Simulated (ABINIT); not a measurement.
# Ag3SI (R3): G0W0 on several meshes in ABINIT, part 2 of 2

How does the mesh move the gap of Ag3SI (R3)?

ABINIT 10.8.3; LDA and many-body steps on it, plane waves. Known limits of the many-body steps: not at the basis limit; mesh may overstate the screening; d shell near the gap, gap tends to lie low; no spin-orbit coupling; coarse k mesh.

So far. Step 4 (2×2×2): The gap on the mesh goes from 0.52 eV to 1.17 eV, a correction of +0.65 eV. Step 5 (Empty states on the mesh, 4×4×4 mesh, 191 bands): On this mesh the gap is 0.520 eV.

### Step 7. 4×4×4

This step: G0W0 on LDA, plane waves, norm-conserving pseudopotentials.

The input, run.abi:

```
acell 3*1.0 Angstrom
rprim 
  3.441686693909 1.987058739195 2.810125418200
  -3.441686693909 1.987058739195 2.810125418200
  0.000000000000 -3.974117478390 2.810125418200
ntypat 3
znucl 47 16 53
natom 5
typat 1 1 1 2 3
xred 
  0.530000000000 0.889500000000 0.017500000000
  0.017500000000 0.530000000000 0.889500000000
  0.889500000000 0.017500000000 0.530000000000
  0.031900000000 0.031900000000 0.031900000000
  0.500000000000 0.500000000000 0.500000000000
pp_dirpath "pseudos"
pseudos "Ag.upf, S.upf, I.upf"
ecut 39
ngkpt 4 4 4
nshiftk 1
shiftk 0 0 0
kptopt 1
chksymbreak 0
istwfk *1
occopt 1
irdwfk 1
optdriver 4
nband 175
gwcalctyp 0
ecutsigx 39
symsigma 1
nkptgw 2
kptgw 
  0.5000000000 0.5000000000 0.0000000000
  0.0000000000 0.0000000000 0.0000000000
bdgw 
  34 37
  34 38
ecuteps 5.2
irdscr 1
ppmodel 1
indata_prefix "in"
outdata_prefix "out"
tmpdata_prefix "tmp"
```

On the command line:

```sh
> OMP_NUM_THREADS=1 mpirun -n 4 abinit run.abi > log
```

Numbers of over 12 decimals in the logs are rounded to 6 here.

What it wrote:

```text
.Version 10.8.3 of ABINIT. v10.8.2 released Aug 2026.

 Symmetries : space group R3 (#146); Bravais hR (rhombohedral)
[... echo of the input left out ...]
== DATASET  1 ==================================================================
-   mpi_nproc: 4, omp_nthreads: 1 (-1 if OMP is not activated)

--- !DatasetInfo
iteration_state: {dtset: 1, }
dimensions: {natom: 5, nkpt: 14, mband: 175, nsppol: 1, nspinor: 1, nspden: 1, mpw: 9104, }
cutoff_energies: {ecut:  39.0, pawecutdg:  -1.0, }
electrons: {nelect:   7.00000000E+01, charge:   0.00000000E+00, occopt:   1.00000000E+00, tsmear:   1.00000000E-02, }

 SIGMA: Calculation of the GW corrections

 Based on a program developped by R.W. Godby, V. Olevano, G. Onida, and L. Reining.
 Incorporated in ABINIT by V. Olevano, G.-M. Rignanese, and M. Torrent.
.Using double precision arithmetic ; gwpc =  8

[... cell and pseudopotentials left out ...]
--------------------------------------------------------------------------------

 ==== K-mesh for the wavefunctions ====
 Number of points in the irreducible wedge :    14
[... list of points left out ...]
 Together with  3 symmetry operations and time-reversal symmetry
 yields    64 points in the full Brillouin Zone.

 ==== Q-mesh for screening function ====
 Number of points in the irreducible wedge :    14
[... list of points left out ...]
 Together with  3 symmetry operations and time-reversal symmetry
 yields    64 points in the full Brillouin Zone.

 vcoul_init : cutoff-mode = AUXILIARY_FUNCTION
 q-points for optical limit:   1
     1)      0.000010    0.000020    0.000030
 setmesh: FFT mesh size selected  =    54x   54x   54
          total number of points  =       157464

 Number of electrons calculated from density =   70.0000; Expected =   70.0000
[...]
number of omega for Sigma on real axis              0
 max omega for Sigma on real axis  [eV]           0.00
 zcut for avoiding poles [eV]                     0.10

 EPSILON^-1 parameters (SCR file):
 dimension of the eps^-1 matrix on file            461
 dimension of the eps^-1 matrix used               461
 number of plane-waves for wavefunctions          9045
 number of bands                                   175
 number of q-points in IBZ                          14
 number of frequencies                               2
 number of real frequencies                          1
 number of imag frequencies                          1

 matrix elements of self-energy operator (all in [eV])

 Perturbative Calculation

--- !SelfEnergy_ee
iteration_state: {dtset: 1, }
kpoint     : [   0.500,    0.500,    0.000, ]
spin       : 1
KS_gap     :    1.735
QP_gap     :    2.682
Delta_QP_KS:    0.947
data: !SigmaeeData |
     Band     E0 <VxcDFT>   SigX SigC(E0)      Z dSigC/dE  Sig(E)    E-E0       E
       34   5.124 -17.001 -20.380   2.918   0.788  -0.269 -17.364  -0.363   4.761
       35   5.429 -16.596 -19.728   2.689   0.791  -0.265 -16.946  -0.351   5.079
       36   7.164 -13.064  -8.949  -3.379   0.811  -0.234 -12.467   0.597   7.761
[...]
--- !SelfEnergy_ee
iteration_state: {dtset: 1, }
kpoint     : [   0.000,    0.000,    0.000, ]
spin       : 1
KS_gap     :    0.909
QP_gap     :    1.753
Delta_QP_KS:    0.845
data: !SigmaeeData |
     Band     E0 <VxcDFT>   SigX SigC(E0)      Z dSigC/dE  Sig(E)    E-E0       E
[...]
37   7.617 -12.840  -8.690  -3.392   0.815  -0.227 -12.222   0.618   8.235
       38   7.617 -12.840  -8.690  -3.392   0.815  -0.227 -12.222   0.618   8.235

== END DATASET(S) ==============================================================
================================================================================

 -outvars: echo values of variables after computation  --------
           etotal      0.0000000000E+00
            nband         175
             nkpt          14
          spgroup         146
 [... the other variables as echoed above ...]

 Calculation completed.
```

It took 87 s on 4 MPI ranks of Arm Neoverse V2, shared host; peak memory 3.2 GiB.

This step gave:

| Property | Result |
| --- | --- |
| G0W0 gap on the points computed | 1.345 eV |
| starting gap on the mesh | 0.5200 eV |
| k of the valence top | 0.5, 0.5, 0 |
| k of the conduction bottom | 0, 0, 0 |
| Z at the valence top | 0.791 |
| Z at the conduction bottom | 0.801 |
| least direct G0W0 gap on the computed points | 1.753 eV |

Against G0W0 in ABINIT (2×2×2 mesh, 175 bands, screening to 141.5 eV, Godby-Needs plasmon pole), the gap moves by +0.179 eV.

### Step 8. Side by side

Times are wall times on 4 MPI ranks of Arm Neoverse V2, shared host, good to a factor of about two. A run's time includes the screening step that it read.

```tsv
run	mesh	bands	screening cutoff (eV)	DFT gap (eV)	gap on the mesh (eV)	direct (eV)	ε∞ used	time
2×2×2	2×2×2	175	141.5	0.520	1.166	1.607	27.31	86 s
4×4×4	4×4×4	175	141.5	0.520	1.345	1.753	10.57	17 min
```

### Step 9. Results

| Quantity | Value |
| --- | --- |
| 2×2×2 | 1.166 eV |
| 4×4×4 | 1.345 eV |
| known limits | not at the basis limit; mesh may overstate the screening; d shell near the gap, gap tends to lie low; no spin-orbit coupling; coarse k mesh |

4×4×4: +0.179 eV against 2×2×2. Bands and cutoff are finite, so the gap is not at the basis limit. The miss can reach some tenths of an eV and take either sign; the mesh is an error of its own. In the G0W0 runs levels were corrected at 2 k points alone, so a gap called «on the mesh» is the least over those, and an edge elsewhere would be missed. The 2×2×2 mesh is coarse for this cell, which bears on the long-range parts of exchange and screening. For the LDA start: The RPA ε∞ on this mesh reaches over 25; with a narrow direct gap a coarse mesh can overstate it, and the correction is then too small. A d shell, filled or nearly so, lies near the gap. One-shot GW converges very slowly in bands there, not always from below, and on a semilocal start the gap tends to come out low; starts rich in exact exchange can overshoot instead. The many-body steps are scalar-relativistic: spin-orbit coupling is not in them.

[Paths, hosts, dates, memory and timing lines, banners, echoed tables and standing remarks are left out of the program output.]

[Logs are printed without paths, hosts, clocks, repeated set-up lines and the standing remarks that a program may print on its own settings, such as how far it seeks lower states.]

[Runs of the session that timed out or met a known fault of the program may be left out.]

[Hosts, paths, dates, database ids (printed as entryN), source tags and the programs' standing remarks are cut or masked in the printed files.]

[G0W0 gaps are taken among the corrected bands and points alone; a level outside them can change the order at an edge.]

[Where the unnamed code stands beside ABINIT at settings called matched, ABINIT's density can come from a denser mesh and the files from another edition; pairs whose starting gaps differed by over 0.03 eV were left out, so agreement reads better than it is.]
